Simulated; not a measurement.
# V_Na in Na2MoO4 (Fd-3m), charge +1, part 2 of 2

Aim: the structure, spin and electronic states of V_Na in Na2MoO4 (Fd-3m) with charge +1. The model is a cell of 56 host atoms with 1 Na taken out.

Plane-wave PAW DFT, PBEsol; relaxation and single points of a defect supercell at fixed charge in a uniform background.

So far: Starting point; Geometry, PBEsol.

### 3. Single point on the relaxed structure

Level of this step: plane-wave PAW DFT, PBEsol; single point of a charged defect supercell on the structure relaxed with PBEsol.

The relaxed structure is kept and the sampling changed to a 2×2×2 shifted mesh. This run also reports how far each state near the gap is spread.

The sampling is now a 2×2×2 shifted mesh.

The input, qp1.point/input.yaml:

```yaml
crystal:
  checkpoint: "../qp1.relax_smeared.run"
  host: checkpoint
total_charge: 1
basis:
  ecutwfc: 420
  xc_grid: 2
hamiltonian:
  xc: pbesol
kpoints:
  mp_grid: { grid: [2, 2, 2], shift: [0.5, 0.5, 0.5] }
scf:
  occupations: { method: fermi_dirac, width: 0.01 }
  max_iter: 100
output:
  forces: true
  eigenvalues: true
  charged_corrections:
    epsilon: 2.94
    static_epsilon: 6.43
    defect_position: [0.375, 0.625, 0.875]
  eigenstates: { localisation: true }
  populations: true
  band_densities: [{ bands: [v1, v1] }, { bands: [c1, c1] }]
  write_density: true
  write_potential: true
  volumetric_format: npy
checkpoint:
  read: "../qp1.relax_smeared.run"
  write: "../qp1.point.run"
  compress: false
  write_wavefunctions: false
  write_every: 100000
```

On the command line:

```sh
$ dft run input.yaml --threads 4 --pin off --max-ram 7536MiB --backend cpu --events-out ev --progress --plain --runs-dir out
```

Numbers of over 12 decimals in the logs are rounded to 6 here.

What it wrote:

```text
[...]
crystal.checkpoint: the structure is that of <dir>, a `relax` run, at its step 5: its result, under pbesol at a charge of 1 e; 55 atoms read, 0 with a starting moment; crystal.structure_sha256 for this input is
[...]
Crystal: 55 atoms, lattice volume = 750.032 Å³
Basis set: ecut = 420 eV, 14771 PW (Γ), exchange–correlation on 128×128×128 points (8 copies of the dense FFT grid, shifted against one another)
Bands: 274, of which v1, the nominal top of the filled ones, is band 219 counted from 1 (218 counted from 0)
Symmetry: 1 space group operations
[...]
k-points: 4 of 8 (time reversal used)
[...]
Stability of the state it starts from, as read at its close in the unpolarized treatment: not read negative (Ritz values of 1 − χ₀K, real part plus size of imaginary part, from 1.0 to 1.2, by its mixing steps under no symmetry)
[...]
iter 1 solved again at ethr=1.17e-5 eV; its pass at ethr=3.10e-3 eV (dr2=5.11e-2 eV) is discarded
[...]
SCF iter  17: F=-79298.437004 eV  HF=-79298.437004 eV  |F-HF|=5.59e-8  |Δ(HF+E_count)|=   1.75e-9  Δρ=2.30e-6  dr2=6.39e-8  ethr=2.28e-11  ⟨swp⟩=7.0  Hψ=5510  notcnv=0
SCF 1 converged in 17 iterations: F = -79298.437004 eV  dr2 = 6.39e-8
[...]
SCF converged after 17 iterations
Free energy (F): -79298.437004 eV
[...]
Internal energy: -79298.398341 eV  (E = F + TS)
E sigma→0 (E₀):  -79298.417673 eV
Entropy (-TS):   -0.038664 eV (-0.703 meV/atom)
Fermi energy:    3.812932 eV
[...]
--- Forces (eV/Å), atoms counted from 1 ---
  atom   1  Na    -0.00117069    -0.00101307    -0.00045834
  atom   2  Na    -0.00059037     0.00600776    -0.00083795
  [... 1 atom left out ...]
  atom   4  Na    -0.00039044    -0.01318897     0.00440580
  [... 1 atom left out ...]
  atom   6  Na     0.00196032     0.00242178    -0.00313867
  [... 2 atoms left out ...]
  atom   9  Na     0.00083003    -0.00250148    -0.00441304
  [... 14 atoms left out ...]
  atom  24  O     -0.03903032    -0.03519344    -0.03833252
  [... 4 atoms left out ...]
  atom  29  O     -0.01408502    -0.00512779    -0.00752042
  [... 3 atoms left out ...]
  atom  33  O     -0.00444052    -0.00248495    -0.01849169
  [... 9 atoms left out ...]
  atom  43  O      0.00281482    -0.00019887     0.02247245
  [... 5 atoms left out ...]
  atom  49  O      0.03172205     0.02734617     0.03388461
  [... 3 atoms left out ...]
  atom  53  O      0.02509692    -0.01154276    -0.00572655
  [... 2 atoms left out ...]
  max |Σ_I F_I| component: 2.65e-5 eV/Å
--- Charged-cell corrections in eV (Makov–Payne, q = +1.000 e, ε = 2.940 of the electrons, 6.430 with the ions) ---
[...]
E_corr1          = +0.764750  (monopole, q²α_M/2εL)
  F Makov-Payne    = n/a  (the rows are of the electrons' constant alone; dft place-levels tells what screens the charge)
[...]
--- Band table (eV) ---
[...]
[... further k-points left out ...]
--- Löwdin populations: 55 sites ---
  site symbol       q [e]
     0     Na      8.2506
     1     Na      8.2476
  [... 1 atom left out ...]
     3     Na      8.2476
  [... 1 atom left out ...]
     5     Na      8.2485
  [... 2 atoms left out ...]
     8     Na      8.2485
  [... 14 atoms left out ...]
    23      O      6.5944
  [... 4 atoms left out ...]
    28      O      6.5947
  [... 3 atoms left out ...]
    32      O      6.5948
  [... 9 atoms left out ...]
    42      O      6.5947
  [... 5 atoms left out ...]
    48      O      6.5945
  [... 3 atoms left out ...]
    52      O      6.5945
  [... 2 atoms left out ...]
  spilling = 0.004579 (of n_electrons = 438.000000)
--- Band densities, each state counted as filled ---
  window                                       electrons  max residual (eV)  cut levels
  bands: [v1, v1]                               2.000000             4.9e-9           1
  bands: [c1, c1]                               2.000000             4.9e-9           1
```

Run time: 71 s. Hardware: 4 threads of Arm Neoverse V1, shared host; peak memory 3.7 GiB.

Under PBEsol at a 2×2×2 shifted mesh the largest force component on this structure is 0.12 eV/Å, so it isn't at rest in these settings.

States next to the filling edge at the first k-point, on the run's own zero (eigenstates.tsv). The participation number counts the atoms that a state is spread over, of 55; bands count from 0.

| spin | band | energy (eV) | occupation | participation | largest share on | share |
| --- | --- | --- | --- | --- | --- | --- |
| both | 214 | 3.756 | 1.99 | 20.7 | O37 | 0.11 |
| both | 215 | 3.764 | 1.99 | 25.1 | O49 | 0.08 |
| both | 216 | 3.774 | 1.96 | 28.9 | O43 | 0.05 |
| both | 217 | 3.800 | 1.56 | 29.1 | O33 | 0.05 |
| both | 218 | 3.811 | 1.12 | 28.8 | O24 | 0.07 |
| both | 219 | 3.811 | 1.11 | 27.7 | O24 | 0.07 |
| both | 220 | 8.389 | 0.00 | 10.4 | Mo16 | 0.20 |
| both | 221 | 8.394 | 0.00 | 13.1 | Mo22 | 0.17 |
| both | 222 | 8.402 | 0.00 | 14.6 | Mo20 | 0.15 |
| both | 223 | 8.416 | 0.00 | 18.2 | Mo19 | 0.10 |
| both | 224 | 8.419 | 0.00 | 22.0 | Mo21 | 0.08 |

Valence electrons by atom (Löwdin), nearest atoms first, with the excess over far atoms of the same element, which can also hold differences between inequivalent host sites (the log counts sites from 0):

| atom | distance from the centre (Å) | electrons | excess |
| --- | --- | --- | --- |
| O33 | 2.50 | 6.595 | -0.075 |
| O53 | 2.51 | 6.594 | -0.076 |
| O29 | 2.51 | 6.595 | -0.075 |
| O43 | 2.51 | 6.595 | -0.075 |
| O24 | 2.51 | 6.594 | -0.076 |
| O49 | 2.52 | 6.594 | -0.076 |
| Na2 | 3.07 | 8.248 | -0.005 |
| Na4 | 3.07 | 8.248 | -0.005 |

Valence density in the ac plane at fractional y = 0.625, through the centre, with atoms of Na and O within 0.45 Å of it. It is the smooth field of the valence electrons, not physical close to the nuclei.

Ten steps, logarithmic in the rise over the least value, from '0' (0 e/Å³) to '9' (17 e/Å³), each cell a mean:
```
2344210000000011211000111
3576410000000024542100001
3677520000000136764100001
2566410000000146774200001
1233200000000025653210000
0111100000000012332221110
0024310011110000111234321
0268730124431000001246642
1389951256752100001257762
0268731257763100000246652
0023210246642110000123321
0001100123332211100011110
0122210001112233310011210
1246531000011356631137751
1367742000001367742169972
1367642100001357641158961
0245432111000134421024520
0112222222100011110001110
0001112345420011100012221
0000012477631146520135542
1000002477631379841247763
1000001356421389841247763
1100000122210146520135543
2221100000000011100012222
```
Columns run along a (9.1 Å), rows up along c (9.1 Å). Atoms in or near the plane, at fractional coordinates: Na at (0.14, 0.64), Na at (0.61, 0.11), Na at (0.88, 0.37), O at (0.39, 0.60), O at (0.88, 0.12), O at (0.10, 0.89), O at (0.62, 0.38), O at (0.13, 0.37), O at (0.65, 0.86), O at (0.36, 0.15), O at (0.87, 0.63).

Electrostatic potential energy in the ac plane at fractional y = 0.625, through the centre, with atoms of Na and O within 0.45 Å of it. With pseudopotentials it is smooth inside the atoms' cores, unlike the true potential.

Ten even steps from '_' (-44 eV) to '@' (12 eV), each cell a mean:
```
%%%%##%%@@@@@@@@@@@@@@@@@@@@@@@@@@@@@@@@@@@@@@%%%%
%%==..::##@@@@@@@@@@@@@@@@@@@@##++##@@@@@@@@@@%%%%
%%--__..**@@@@@@@@@@@@@@@@@@%%--..::##@@@@@@@@@@@@
@@**--==%%@@@@@@@@@@@@@@@@@@%%::__..##@@@@@@@@@@@@
@@@@%%%%@@@@@@@@@@@@@@@@@@@@@@**==++%%%%%%@@@@@@@@
@@@@@@@@@@@@@@@@@@@@@@@@@@@@@@@@%%%%%%##%%%%@@@@@@
@@@@%%####%%@@@@@@@@@@@@@@@@@@@@@@%%%%%%%%##%%@@@@
@@%%==..::##@@@@@@####@@@@@@@@@@@@%%%%%%**::::**@@
@@##..____++%%@@**::::++@@@@@@@@@@@@@@@@==____==@@
@@%%==..::##@@@@++____==%%@@@@@@@@@@@@@@**::::**@@
@@%%%%####%%@@@@##----**%%%%%%@@@@@@@@@@@@%%%%@@@@
@@@@@@@@@@@@@@@@@@%%%%%%##%%%%@@@@@@@@@@@@@@@@@@@@
@@@@@@@@@@@@@@@@@@@@@@%%##%%%%%%@@@@@@@@%%%%%%%%@@
@@@@**==++%%@@@@@@@@@@%%%%%%++::==%%@@%%##--::**%%
@@%%::__..##@@@@@@@@@@@@@@%%::__..**@@%%==____::%%
@@%%--..::##%%%%@@@@@@@@@@%%==..--##@@%%++..__==%%
@@@@##****%%%%%%%%@@@@@@@@@@%%##%%@@@@@@%%****##@@
@@@@@@@@%%%%##%%%%@@@@@@@@@@@@@@@@@@@@@@@@%%%%@@@@
@@@@@@@@%%%%%%%%**++%%@@@@@@%%%%%%@@@@@@@@@@@@@@@@
@@@@@@@@@@%%%%**::..==%%@@%%**==++%%@@@@%%**++##@@
@@@@@@@@@@@@@@**..__--%%@@##::__..**%%@@**..__--%%
%%@@@@@@@@@@@@%%++==##@@@@##::____**%%@@**..__--%%
%%%%@@@@@@@@@@@@@@@@@@@@@@%%**==++%%@@@@@@**++##%%
##%%@@@@@@@@@@@@@@@@@@@@@@@@%%%%%%@@@@@@@@@@@@%%##
```
Columns run along a (9.1 Å; values clipped at the 3rd and 97th percentile), rows up along c (9.1 Å). Atoms in or near the plane, at fractional coordinates: Na at (0.14, 0.64), Na at (0.61, 0.11), Na at (0.88, 0.37), O at (0.39, 0.60), O at (0.88, 0.12), O at (0.10, 0.89), O at (0.62, 0.38), O at (0.13, 0.37), O at (0.65, 0.86), O at (0.36, 0.15), O at (0.87, 0.63).

From the caveats of place-levels on the PBEsol run of this state at a 2×2×2 shifted mesh, each cut to its opening words:

- charge +1: it parts from the run at its places by a charge that spreads by about 4.2 Å along one vector (1.6 Å or more is wide), by its potential at epsilon 2.94, taken [...]

### 4. What came out

```
charge                                                                 : +1
total moment                                                           : none, the run has no spin polarisation
energy over the lowest state of this charge, uncorrected               : 0.05 eV
energy gained in the first finished relaxation of this state as set up : 1.46 eV, from the randomly displaced start
largest displacement from the ideal sites                              : 0.16 Å
atoms nearest to the centre                                            : O 2.50, O 2.51, O 2.51, O 2.51, O 2.51, O 2.52 Å
states at the filling edge                                             : filled in part
```

In words: At charge +1 the cell relaxes by 1.46 eV from its start (a figure that depends in part on that start) in its first finished relaxation; after the last one (PBEsol) atoms stand up to 0.16 Å from the ideal sites. place-levels (PBEsol) holds charge +1 at 2 μB (lowest) and 0 μB (0.04 eV over the lowest), and puts (+1/0) at 0.00 eV (with band filling) above the valence top, with a gap of 4.45 eV. Another run of this charge, with another spin or start, lies 0.05 eV lower under PBEsol at a 2×2×2 shifted mesh, a margin that sampling or further relaxation can turn. The energy fell by 1.456 eV from the randomly displaced start; against the sites as typed, Na4 ends farthest off, by 0.16 Å, once the mean shift is taken out. Under PBEsol at a 2×2×2 shifted mesh, some levels at the filling edge are filled in part, under a smearing of 0.01 eV. Fixed occupations did not converge here, and a width of 0.01 eV did. Limits: PBEsol makes the gap too small and tends to spread out bound carriers; force components of up to 0.12 eV/Å remain in a run at the final settings.

[Logs are printed without paths, hosts, clocks, repeated set-up lines and the standing remarks that a program may print on its own settings, such as how far it seeks lower states.]

[Hosts, paths, dates, database ids (printed as entryN), source tags and the programs' standing remarks are cut or masked in the printed files.]

[A defect's name tells the site on which it was built; relaxed atoms can leave that site.]

[For some hosts the program warned that the k-mesh of the response run may be too coarse for force constants and the static dielectric constant; such warnings are not shown here.]
